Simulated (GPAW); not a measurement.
# Scissors correction to the electronic dielectric constant of corundum-type Ga₂O₃, estimated from one oscillator

Semilocal density-functional theory gives gallium oxide too small a gap and so tends to make its electrons too easy to polarise. A common repair is the scissors correction, which raises all empty bands by the same energy Δ. Anyone who needs a refractive index from such a calculation will ask how far the dielectric constant then falls, and whether the unshifted spectrum already tells. The case here is the corundum phase, α-Ga₂O₃, with the field along z. The first attempt below contains an error of principle, which a bound exposes and which is then corrected.

## One oscillator for the whole spectrum

Second-order perturbation theory for independent electrons in a static field gives, in Gaussian units and with both spins counted,

$$\varepsilon(0)-1=\frac{16\pi e^2}{N_kV}\sum_{\mathbf k,v,c}\frac{|\langle c|z|v\rangle|^2}{E_{cv}},\qquad E_{cv}=E_c-E_v .$$

Here V is the cell volume and $N_k$ the number of k points. Local fields are neglected at this stage. At photon energy E below the edge, each term is multiplied by $E_{cv}^2/(E_{cv}^2-E^2)$. The main approximation replaces all transition energies by a single one, $E_0$:

$$\varepsilon(E)-1=(\varepsilon(0)-1)\,\frac{E_0^2}{E_0^2-E^2}.$$

Two values of ε below the edge therefore fix $E_0$.

| quantity | symbol | value | unit | origin |
| --- | --- | --- | --- | --- |
| origin of the cell | $\text{cell}$ | relaxed in a database (semilocal DFT) | – | structure |
| k-point mesh of the calculation | $\mathbf{k}$ | 6×6×6 | – | setting of the run |
| Lorentzian broadening of the spectrum | $\eta$ | 0.1 | eV | setting of the run |
| least direct gap on the mesh | $E_g^{dir}$ | 2.878 | eV | computed [1] |
| scissors shift | $\Delta$ | 1 | eV | chosen condition |
| static ε₁, unshifted, without local fields | $\varepsilon(0)$ | 4.2394 | – | computed [2] |
| photon energy below the edge | $E_b$ | 1.44 | eV | chosen condition |
| ε₁ there, unshifted | $\varepsilon(E_b)$ | 4.3802 | – | computed [2] |
| static ε₁, unshifted, with local fields (RPA) | $\varepsilon_{LF}(0)$ | 4.135 | – | computed [2] |

[1] Computed: GPAW 26.7.0, DFT, LDA, plane-wave PAW (GPAW data sets), scalar-relativistic, ground state.

[2] Computed: GPAW 26.7.0, DFT, LDA, plane-wave PAW (GPAW data sets), scalar-relativistic, linear-response TDDFT, optical limit.

The starting structure of one or more of the runs came from the Materials Project. The photon energy $E_b$ is half the least direct gap. The ratio of the susceptibilities is

$$q=\frac{\varepsilon(0)-1}{\varepsilon(E_b)-1}=\frac{4.2394-1}{4.3802-1}=0.95835 ,$$

and since $q=1-E_b^2/E_0^2$,

$$E_0=\frac{E_b}{\sqrt{1-q}}=\frac{1.440\ \text{eV}}{\sqrt{1-0.95835}}=7.06\ \text{eV}.$$

The shift raises this energy to $E_0+\Delta$, so an inverse power of the transition energy is scaled by

$$f=\frac{E_0}{E_0+\Delta}=\frac{7.06}{7.06+1.000}=0.8759 .$$

## First attempt

The numerators remain to be settled. Optical matrix elements are often handled as momentum elements, with $p_{cv}=im\omega_{cv}z_{cv}$ and $\hbar\omega_{cv}=E_{cv}$. The scissors operator leaves the orbitals alone, so $p_{cv}$ stays fixed. Each term of the sum is then proportional to $|p_{cv}|^2/E_{cv}^3$, and the susceptibility scales as $f^3$:

$$\varepsilon_\Delta(0)=1+(4.2394-1)\times0.8759^3=3.177 .$$

## A bound that this value breaks

The strongest possible fall can be found without $E_0$. In the original sum the numerators contain only orbitals and the position operator, neither of which the shift touches. Each term is thus reduced by $E_{cv}/(E_{cv}+\Delta)$, and the reduction is greatest at the edge. Only vertical transitions enter, so the edge is the direct gap. With all the strength placed there,

$$\varepsilon_{\min}=1+\frac{(\varepsilon(0)-1)E_g^{dir}}{E_g^{dir}+\Delta}=1+\frac{9.323}{3.878}=3.404 .$$

The first attempt lies below this bound and must be wrong.

The fault is in the link between momentum and position. It follows from the commutator of z with the Hamiltonian, when the kinetic energy is the only part that fails to commute with z. The scissors operator, Δ times the projector on the empty bands, is non-local and does not commute with z either. The elements of p are indeed unchanged, but p/m is no longer the velocity. The true velocity element is $i\omega_{cv}z_{cv}$ with the shifted frequency, so it grows by $(E_{cv}+\Delta)/E_{cv}$. Its square cancels two of the three powers of f.

The absorption shows the same fault. With fixed position elements, ε₂ moves up in energy and keeps its height, as a rigid shift requires; with p/m kept as the velocity, its height would drop.

## Corrected values

One power of f remains:

$$\varepsilon_\Delta(0)=1+(4.2394-1)\times0.8759=3.837 .$$

With local fields the response is no longer a simple sum over transitions. Their effect is small here, so the same factor is used as an approximation:

$$\varepsilon_{\Delta,LF}(0)=1+(4.135-1)\times0.8759=3.746 .$$

The refractive index is the square root of this constant, and its relative fall is

$$-\frac{\delta n}{n}=100\,\%\times\left(1-\sqrt{\frac{3.746}{4.135}}\right)=4.8\,\% .$$

| quantity | model | reference value | unit | model less reference |
| --- | --- | --- | --- | --- |
| without local fields, against the sum over states with shifted bands | 3.837 | 3.894 (a) | – | −0.057 (−1.5 %) |
| with local fields, against the RPA calculation with shifted bands | 3.746 | 3.803 (a) | – | −0.057 (−1.5 %) |

(a) Full calculation, as in [2].

## How good the estimate of the fall is

The references are calculations with the bands actually shifted, at the same level of theory as the inputs. They test the reduction to one oscillator, not the agreement with a measured crystal.

The small percentage error in ε flatters the method, because the question concerns the change. Without local fields the estimated fall is about 0.40 and the calculated one about 0.35; with them the figures are about 0.39 and 0.33. The estimate exaggerates the fall by about one sixth. Local fields lower the shifted constant by 0.091 in both the estimate and the full calculation, so the common factor f does no visible harm.

The sign of the miss can be shown. Let angle brackets denote an average over transitions, weighted by their shares of ε(0) − 1, and let $u=1/E_{cv}$. The exact factor is $\langle1/(1+\Delta u)\rangle$, while weak dispersion gives $1/E_0^2=\langle u^2\rangle$. Because $1/(1+\Delta u)$ is convex and $\langle u\rangle\le\sqrt{\langle u^2\rangle}$,

$$\left\langle\frac{1}{1+\Delta u}\right\rangle\ge\frac{1}{1+\Delta\langle u\rangle}\ge\frac{E_0}{E_0+\Delta}.$$

A spectrum of any width therefore makes the one-oscillator estimate fall too far. The finite $E_b$ acts in the same direction, since it favours transitions near the edge.

The size of the miss is also reasonable. Setting $E/(E+\Delta)$ equal to the calculated factor $(3.894-1)/(4.2394-1)$ gives an effective energy E of about 8.4 eV, roughly 1.3 eV above $E_0$. The spectrum extends from the edge to transitions out of deep oxygen 2s states and into high empty bands, and such a difference between two averages is plausible. To blame the 0.1 eV broadening instead, one would have to suppose that it inflates the dispersion between zero and $E_b$ by about 40 %. That is unlikely so far below the edge.

One limitation is hidden from the comparison. The response runs contain 57 bands, and the gallium 3d electrons are held in the frozen core. Transitions out of the 3d states and into the missing higher bands would add to ε(0) and would be weakened little by the shift. Estimate and reference share this omission.

For α-Ga₂O₃, then, a 1 eV shift lowers the constant with local fields by about 0.39 in the estimate and by about 0.33 in the full calculation. The refractive index falls by 4.8 % in the estimate; the square roots of the calculated constants give about 4.1 %. The shift is a chosen value, not a computed self-energy. The attraction between electron and hole, absent here, would raise the constant again.

## A neighbouring quantity

The same law gives the dispersion of the refractive index after the shift: the oscillator sits at the raised energy, and its static susceptibility is reduced by f. Comparing that dispersion with a shifted calculation would be a further test of the single oscillator, with more weight on the transitions near the edge, whose energies change most in proportion.

Wall times in the study that this comes from, which may hold more runs than are used here (GPAW, LDA, Ga2O3, 10 atoms, k-mesh 6×6×6, cutoff 450 eV), all on 1 thread of Arm Neoverse V2, shared host:

| run | local-field cutoff | runs | wall time |
| --- | --- | --- | --- |
| SCF | – | 1 | 53 s |
| states at fixed density | – | 1 | 2 min |
| dielectric function | 60 eV | 2 | 30 s each |

Each time is that of one step. Some steps read the files of earlier runs, which need not all be listed here.
